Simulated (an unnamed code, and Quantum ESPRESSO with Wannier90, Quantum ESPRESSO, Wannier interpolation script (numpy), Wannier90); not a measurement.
# CaTl in the unnamed code and in Quantum ESPRESSO with Wannier90

The same cell of CaTl goes through two programs. Which numbers are robust?

Method: PBE, plane waves, spinors with spin–orbit coupling; Wannier interpolation, in the unnamed code, and Quantum ESPRESSO with Wannier90.

Report form: the programs' logs are mostly left out.

**1. The starting structure**

Symmetry: Pm-3m, No. 221, cubic system. The conventional cell has a = 3.847 Å, b = 3.847 Å, c = 3.847 Å, α = 90.00°, β = 90.00°, γ = 90.00°. Ca has 8 Tl at 3.33 Å nearest. Nearest to Tl lie 8 Ca at 3.33 Å. Farther neighbours are not listed.

The cell is taken from the Crystallography Open Database. 

**2. The state with spin–orbit coupling, the unnamed code**

A spin Hall current needs spin–orbit coupling here, so the states are spinors from the start. The run fixes the density and the energy scale for the windows of the Wannier step. A path through the zone is solved too, as a test for the model.

File input.yaml:

```yaml
crystal:
  lattice:
    - [3.847, 0.0, 0.0]
    - [0.0, 3.847, 0.0]
    - [0.0, 0.0, 3.847]
  atoms:
    - { symbol: Ca, position: [0.0, 0.0, 0.0] }
    - { symbol: Tl, position: [0.5, 0.5, 0.5] }
kpoints:
  mp_grid: { grid: [6, 6, 6] }
  band_path:
    path:
      - [0.0, 0.0, 0.0]
      - [0.0, 0.5, 0.0]
      - [0.5, 0.5, 0.0]
      - [0.0, 0.0, 0.0]
      - [0.5, 0.5, 0.5]
      - [0.0, 0.5, 0.0]
    npoints: 15
scf:
  occupations: { method: fermi_dirac, width: 0.05 }
  n_extra_bands: 23
  max_iter: 120
hamiltonian:
  xc: pbe
  pseudopotentials: { kind: nc_fr }
magnetization:
  noncollinear: true
  spin_orbit: true
basis:
  ecutwfc: 740.0
output:
  write_bands: true
  eigenvalues: true
checkpoint:
  write: ck
```

The run is started by

```sh
$ dft run input.yaml --threads 2 --pin off --max-ram 6144MiB --backend cpu --events-out ev --progress --plain --runs-dir out
```

It took 30 s on 2 threads of Arm Neoverse V2, shared host; peak memory 0.63 GiB; 59 s of CPU time.

Read from the output:

```
Fermi energy : 9.586 eV
```

The run, held to time reversal, converged; its Fermi energy lies at 9.59 eV on this program's zero.

The cutoff lies under the one recommended for these potentials, to save time; total energies need not be converged at it.

**3. The Wannier set**

The dense sums are done on a tight-binding model made from this coarse mesh. The frozen window covers the Fermi energy, where the model has to be best; the outer window reaches high to give the trial orbitals states to project on.

Trial orbitals: Ca 4s, Ca 4p, Ca 3d, Tl 6s and Tl 6p (26 spinor functions). The windows are counted from the Fermi energy of the run before: outer to 26.7 eV above it, frozen to 3.0 eV.

input.yaml, the sections that differ from step 2:

```yaml
kpoints:
  mp_grid: { grid: [6, 6, 6] }
checkpoint:
  read: ck
  post_process_only: true
output:
  wannier:
    kmesh: [4, 4, 4]
    projections:
      - { species: Ca, l: s, shell: 4 }
      - { species: Ca, l: p, shell: 4 }
      - { species: Ca, l: d, shell: 3 }
      - { species: Tl, l: s, shell: 6 }
      - { species: Tl, l: p, shell: 6 }
    seedname: w
    disentanglement: { window: [1.08, 36.27], frozen_window: [1.08, 12.59] }
# crystal, scf, hamiltonian, magnetization, basis: as in step 2
```

It took 55 s on 2 threads; peak memory 0.87 GiB; 1.8 min of CPU time.

The run warns that some states missed the solver's threshold; the test on the path below shows whether that reached the model.

The run wrote the overlaps, projections and energies for the next step.

**4. Interpolation on dense meshes**

The spin Berry curvature peaks sharply where spin–orbit coupling splits states near the Fermi energy, so the sum is repeated on finer meshes, and a temperature smooths the occupation step.

A script picks the subspace from the projections, lowers the spread by a short descent, and takes spin and orbital operators from the orthonormalised projections. Pairs of states closer than 0.02 eV are damped in the spin and orbital sums (the key broadening serves the optics alone). Meshes are rounded to multiples of the Wannier mesh, and the results are averaged over the point group, which imposes its zeros and equalities. The tops of the windows are set anew from the energies on the Wannier mesh. The key l_leaves_out drops the listed p shells from the orbital operator. 

File berry.in:

```
seed = w
model = projections
fermi_energy = 9.58616
temperature = 300
threads = 2
electrons = 5
meshes = 24 24 24  56 56 56  80 80 80
reduce_mesh = true
outer_window = 1.08 34.50
frozen_window = 1.08 12.59
subspace_iterations = 15
spread_steps = 150
start = atomic
l_leaves_out = 2  # p shells of the metals
broadening = 0.1
bands_file = bands.tsv
path = 0 0 0  0 0.5 0  0.5 0.5 0  0 0 0  0.5 0.5 0.5  0 0.5 0
check_window = 1.5
```

The run is started by

```sh
$ python berry.py berry.in
```

The job ended after 29 s (2 threads; peak memory 0.24 GiB; 53 s of CPU time).

Counting electrons on the dense mesh moves the Fermi energy by -55 meV from the typed one; the mesh and smearing of the self-consistent run and the miss of the model all enter. All sums of the script use the moved value.

The model follows the run's bands within 1.5 eV of the Fermi energy to 20 meV r.m.s. and 57 meV at worst, inside the 50 and 400 meV that were set as limits.

On the meshes from coarse to fine the spin Hall component z:xy at 300 K reads 32, 30 and 30 (hbar/e) S/cm. The value is small, and the last step changes it by about 0.7.

T = 300 K, mesh [80, 80, 80]. Table of spin Hall conductivity, z:xy = x:yz = y:zx by shift of the Fermi energy, zero at the neutral filling:

```
shift of the Fermi energy (eV)  spin Hall conductivity, z:xy = x:yz = y:zx ((hbar/e) S/cm)
                         -1.50                                                       -28.3
                         -1.35                                                       -17.6
                         -1.20                                                        -4.4
                         -1.05                                                       -22.9
                         -0.95                                                       -18.8
                         -0.80                                                        21.6
                         -0.65                                                        50.2
                         -0.50                                                        64.5
                         -0.35                                                        66.3
                         -0.20                                                        56.7
                         -0.05                                                        37.2
                          0.00                                                        29.5
                          0.05                                                        21.5
                          0.20                                                        37.1
                          0.35                                                        77.3
                          0.50                                                        87.7
                          0.65                                                        71.7
                          0.80                                                        43.8
                          0.95                                                        11.7
                          1.05                                                        -6.2
                          1.20                                                       -17.9
                          1.35                                                        44.4
                          1.50                                                         103
```

**5. SCF on spinors, Quantum ESPRESSO**

The second program starts from the same cell.

File scf.in:

```
&control
  calculation = 'scf', prefix = 'w', outdir = './tmp', pseudo_dir = './pseudo'
/
&system
  ibrav = 0, nat = 2, ntyp = 2
  ecutwfc = 58
  occupations = 'smearing', smearing = 'fd', degauss = 0.003675
  nbnd = 47
  noncolin = .true., lspinorb = .true.
/
&electrons
  conv_thr = 1e-09, mixing_beta = 0.4, mixing_mode = 'plain', electron_maxstep = 100
/
CELL_PARAMETERS angstrom
 3.84700000 0.00000000 0.00000000
 0.00000000 3.84700000 0.00000000
 0.00000000 0.00000000 3.84700000
ATOMIC_SPECIES
 Ca 1.0 Ca.upf
 Tl 1.0 Tl.upf
ATOMIC_POSITIONS crystal
 Ca 0.00000000 0.00000000 0.00000000
 Tl 0.50000000 0.50000000 0.50000000
K_POINTS automatic
 6 6 6 0 0 0
```

The run is started by

```sh
$ OMP_NUM_THREADS=1 mpirun -n 2 pw.x -nk 2 -in scf.in > scf.out
```

This step gave:

```yaml
fermi_energy: 9.586 eV
```

The run, held to time reversal, converged; its Fermi energy lies at 9.59 eV on this program's zero.

**6. States on the Wannier mesh**

This interface needs every point of a uniform mesh, without symmetry, and many empty states for the outer window.

File nscf.in:

```
&control
  calculation = 'nscf', prefix = 'w', outdir = './tmp', pseudo_dir = './pseudo', verbosity = 'low'
/
&system
  ibrav = 0, nat = 2, ntyp = 2
  ecutwfc = 58
  occupations = 'smearing', smearing = 'fd', degauss = 0.003675
  nbnd = 72
  noncolin = .true., lspinorb = .true.
  nosym = .true., noinv = .true.
/
&electrons
  conv_thr = 1e-09, mixing_beta = 0.4, mixing_mode = 'plain', electron_maxstep = 100, diago_full_acc = .true.
/
CELL_PARAMETERS angstrom
 3.84700000 0.00000000 0.00000000
 0.00000000 3.84700000 0.00000000
 0.00000000 0.00000000 3.84700000
ATOMIC_SPECIES
 Ca 1.0 Ca.upf
 Tl 1.0 Tl.upf
ATOMIC_POSITIONS crystal
 Ca 0.00000000 0.00000000 0.00000000
 Tl 0.50000000 0.50000000 0.50000000
K_POINTS crystal
64
 0.0000000000 0.0000000000 0.0000000000 0.01562500
 0.0000000000 0.0000000000 0.2500000000 0.01562500
 0.0000000000 0.0000000000 0.5000000000 0.01562500
 ... (the rest of the uniform mesh)
```

The run is started by

```sh
$ OMP_NUM_THREADS=1 mpirun -n 2 pw.x -nk 2 -in nscf.in > nscf.out
```

**7. Overlaps, projections and spin matrices**

Overlaps between neighbouring points give spreads and the position operator; the spin matrices serve the spin current.

File pw2wan.in:

```
&inputpp
  outdir = './tmp', prefix = 'w', seedname = 'w'
  write_mmn = .true., write_amn = .true., write_spn = .true., spn_formatted = .true.
/
```

The run is started by

```sh
$ OMP_NUM_THREADS=1 mpirun -n 2 pw2wannier90.x -in pw2wan.in > pw2wannier90.out
```

**8. Wannier90**

The subspace is chosen for smoothness across the zone with the frozen states kept; with no localisation steps the functions are the projections of the trial orbitals on that subspace.

File w.win:

```
num_wann = 26
num_bands = 54
exclude_bands = 1-18
dis_win_max = 32.87
dis_froz_max = 12.59
dis_num_iter = 100
dis_conv_tol = 1e-7
dis_mix_ratio = 0.8
num_iter = 0
conv_tol = 1e-6
conv_window = 4
num_print_cycles = 50
guiding_centres = true
spinors = true
spn_formatted = true
write_u_matrices = true
begin projections
f=0.000000,0.000000,0.000000:s;p;d
f=0.500000,0.500000,0.500000:s;p
end projections
begin unit_cell_cart
ang
 3.84700000 0.00000000 0.00000000
 0.00000000 3.84700000 0.00000000
 0.00000000 0.00000000 3.84700000
end unit_cell_cart
begin atoms_frac
Ca 0.00000000 0.00000000 0.00000000
Tl 0.50000000 0.50000000 0.50000000
end atoms_frac
mp_grid = 4 4 4
begin kpoints
 0.0000000000 0.0000000000 0.0000000000
 0.0000000000 0.0000000000 0.2500000000
 0.0000000000 0.0000000000 0.5000000000
 ... (the rest of the uniform mesh)
end kpoints
```

The run is started by

```sh
$ OMP_NUM_THREADS=1 mpirun -n 2 wannier90.x w > wannier90.out
```

Numbers from this step:

| Property | Result |
| --- | --- |
| gauge-invariant spread | 34.80 Å² |
| diagonal spread | 5.20e-4 Å² |
| off-diagonal spread | 22.60 Å² |
| total spread | 57.40 Å² |

Interpolated by postw90 (geninterp) along a path through the zone, the model misses the run's bands near the Fermi energy by 22 meV r.m.s. (66 meV at most).

**9. Sums over the zone**

The same sums are made on Wannier90's model.

A script takes Wannier90's subspace and gauge as they are, with no iterations of its own, and reads the exact spin matrices. Pairs of states closer than 0.02 eV are damped in the spin and orbital sums (the key broadening serves the optics alone). Meshes are rounded to multiples of the Wannier mesh, and the results are averaged over the point group, which imposes its zeros and equalities. The key l_leaves_out drops the listed p shells from the orbital operator. 

File berry.in:

```
seed = w
model = wannier90
reduce_mesh = true
fermi_energy = 9.58615
temperature = 300
threads = 2
electrons = 5
meshes = 24 24 24  56 56 56  80 80 80
outer_window = 1.03 32.87
frozen_window = 1.03 12.59
l_leaves_out = 2  # p shells of the metals
broadening = 0.2
```

The run is started by

```sh
$ python berry.py berry.in
```

Run time: 27 s. Hardware: 2 threads; peak memory 0.21 GiB.

Counting electrons on the dense mesh moves the Fermi energy by -55 meV from the typed one; the mesh and smearing of the self-consistent run and the miss of the model all enter. All sums of the script use the moved value.

The model follows the run's bands within 1.5 eV of the Fermi energy to 22 meV r.m.s. and 66 meV at worst, inside the 50 and 400 meV that were set as limits.

On the meshes from coarse to fine the spin Hall component z:xy at 300 K reads 55, 53 and 52 (hbar/e) S/cm. The last step changes it by about 1 %, so at the Fermi energy the sum has settled for this model.

**10. The two chains compared**

Potentials: norm-conserving in the unnamed code, norm-conserving in Quantum ESPRESSO (the same PseudoDojo files). Cutoffs 740 and 789.1 eV, self-consistent meshes 6×6×6 and 6×6×6, smearing 0.05 and 0.05 eV.

```
                                              quantity  unnamed  Quantum ESPRESSO
                spin Hall conductivity ((hbar/e) S/cm)       30                52
miss along the path near the Fermi energy, r.m.s. (eV)  0.02009            0.0216
```

The runs together, line z:xy. The spin Hall conductivity, z:xy by shift of the Fermi energy, zero at the neutral filling; values in (hbar/e) S/cm:

```
shift of the Fermi energy (eV)  unnamed  Quantum ESPRESSO
                         -1.50   -28.3             -28.7
                         -1.35   -17.6             -18.7
                         -1.20    -4.4              -3.4
                         -1.05   -22.9             -23.2
                         -0.95   -18.8             -21.3
                         -0.80    21.6              30.1
                         -0.65    50.2              68.9
                         -0.50    64.5              90.6
                         -0.35    66.3              96.6
                         -0.20    56.7              86.8
                         -0.05    37.2              62.5
                          0.00    29.5                52
                          0.05    21.5              40.7
                          0.20    37.1              43.3
                          0.35    77.3              69.9
                          0.50    87.7              65.9
                          0.65    71.7              41.1
                          0.80    43.8              11.6
                          0.95    11.7             -15.2
                          1.05    -6.2             -28.1
                          1.20   -17.9             -31.7
                          1.35    44.4              37.5
                          1.50     103               103
```

**11. A check by hand**

The volume an atom is 28.47 Å³, and its cube root, d = 3.05 Å, serves as a length scale. One conductance quantum over that length gives (e²/h)/d = 3.874×10⁻⁵ S / 3.05×10⁻⁸ cm = 1270 S/cm. The computed 52 (ħ/e) × S/cm is 0.04 of that. For a sample with a resistivity of 50 μΩ cm (σ = 2×10⁴ S/cm, a value assumed for the example) the spin Hall angle, θ = (2e/ħ) σ_s/σ, would be 2 × 52/20000 = 0.52 %; authors who leave out the factor 2 quote half of that.

**12. Summary of results**

```yaml
spin_hall_conductivity_dft: 30 (hbar/e) S/cm
spin_hall_conductivity_quantum_espresso: 52 (hbar/e) S/cm
```

**Reading.** The spin Hall conductivities, 30 and 52, differ by 42 % of the larger, more than the last mesh step of either sum. The cause can lie in the models or in the self-consistent states themselves; these runs don't tell which. Over the scan the two curves (z:xy) lie furthest apart at a shift of 0.75 eV (53.4 against 20.9), which is 31 % of the larger curve's peak. Both models are summed by one script on like meshes, so this tests the states and the Wannier functions, not the sum. The spin operators differ too: projected for the unnamed code, exact for Quantum ESPRESSO. postw90, at 0 K, on coarse meshes and at the typed Fermi energy (+55 meV from the one used above), gives a spin Hall component z:xy of 41.7 on 20×20×20; sums at 0 K on such meshes scatter, so these are rough checks. Only the intrinsic part is computed; wherever there are carriers, scattering adds side-jump and skew parts of either sign.

[Logs and program files are shortened in this print: banners, set-up blocks, solver, clock and traceback lines can be left out without a mark of their own.]

[Logs are printed without paths, hosts, clocks, repeated set-up lines and the standing remarks that a program may print on its own settings, such as how far it seeks lower states.]

[Hosts, paths, dates, database ids (printed as entryN), source tags and the programs' standing remarks are cut or masked in the printed files.]

[Where a cell is said to come from a database of computed structures, the database is the Materials Project.]

[Lattice constants of own cells that a recipe calls measured were typed without a cited source.]

[This study's Quantum ESPRESSO runs used version 7.5.]
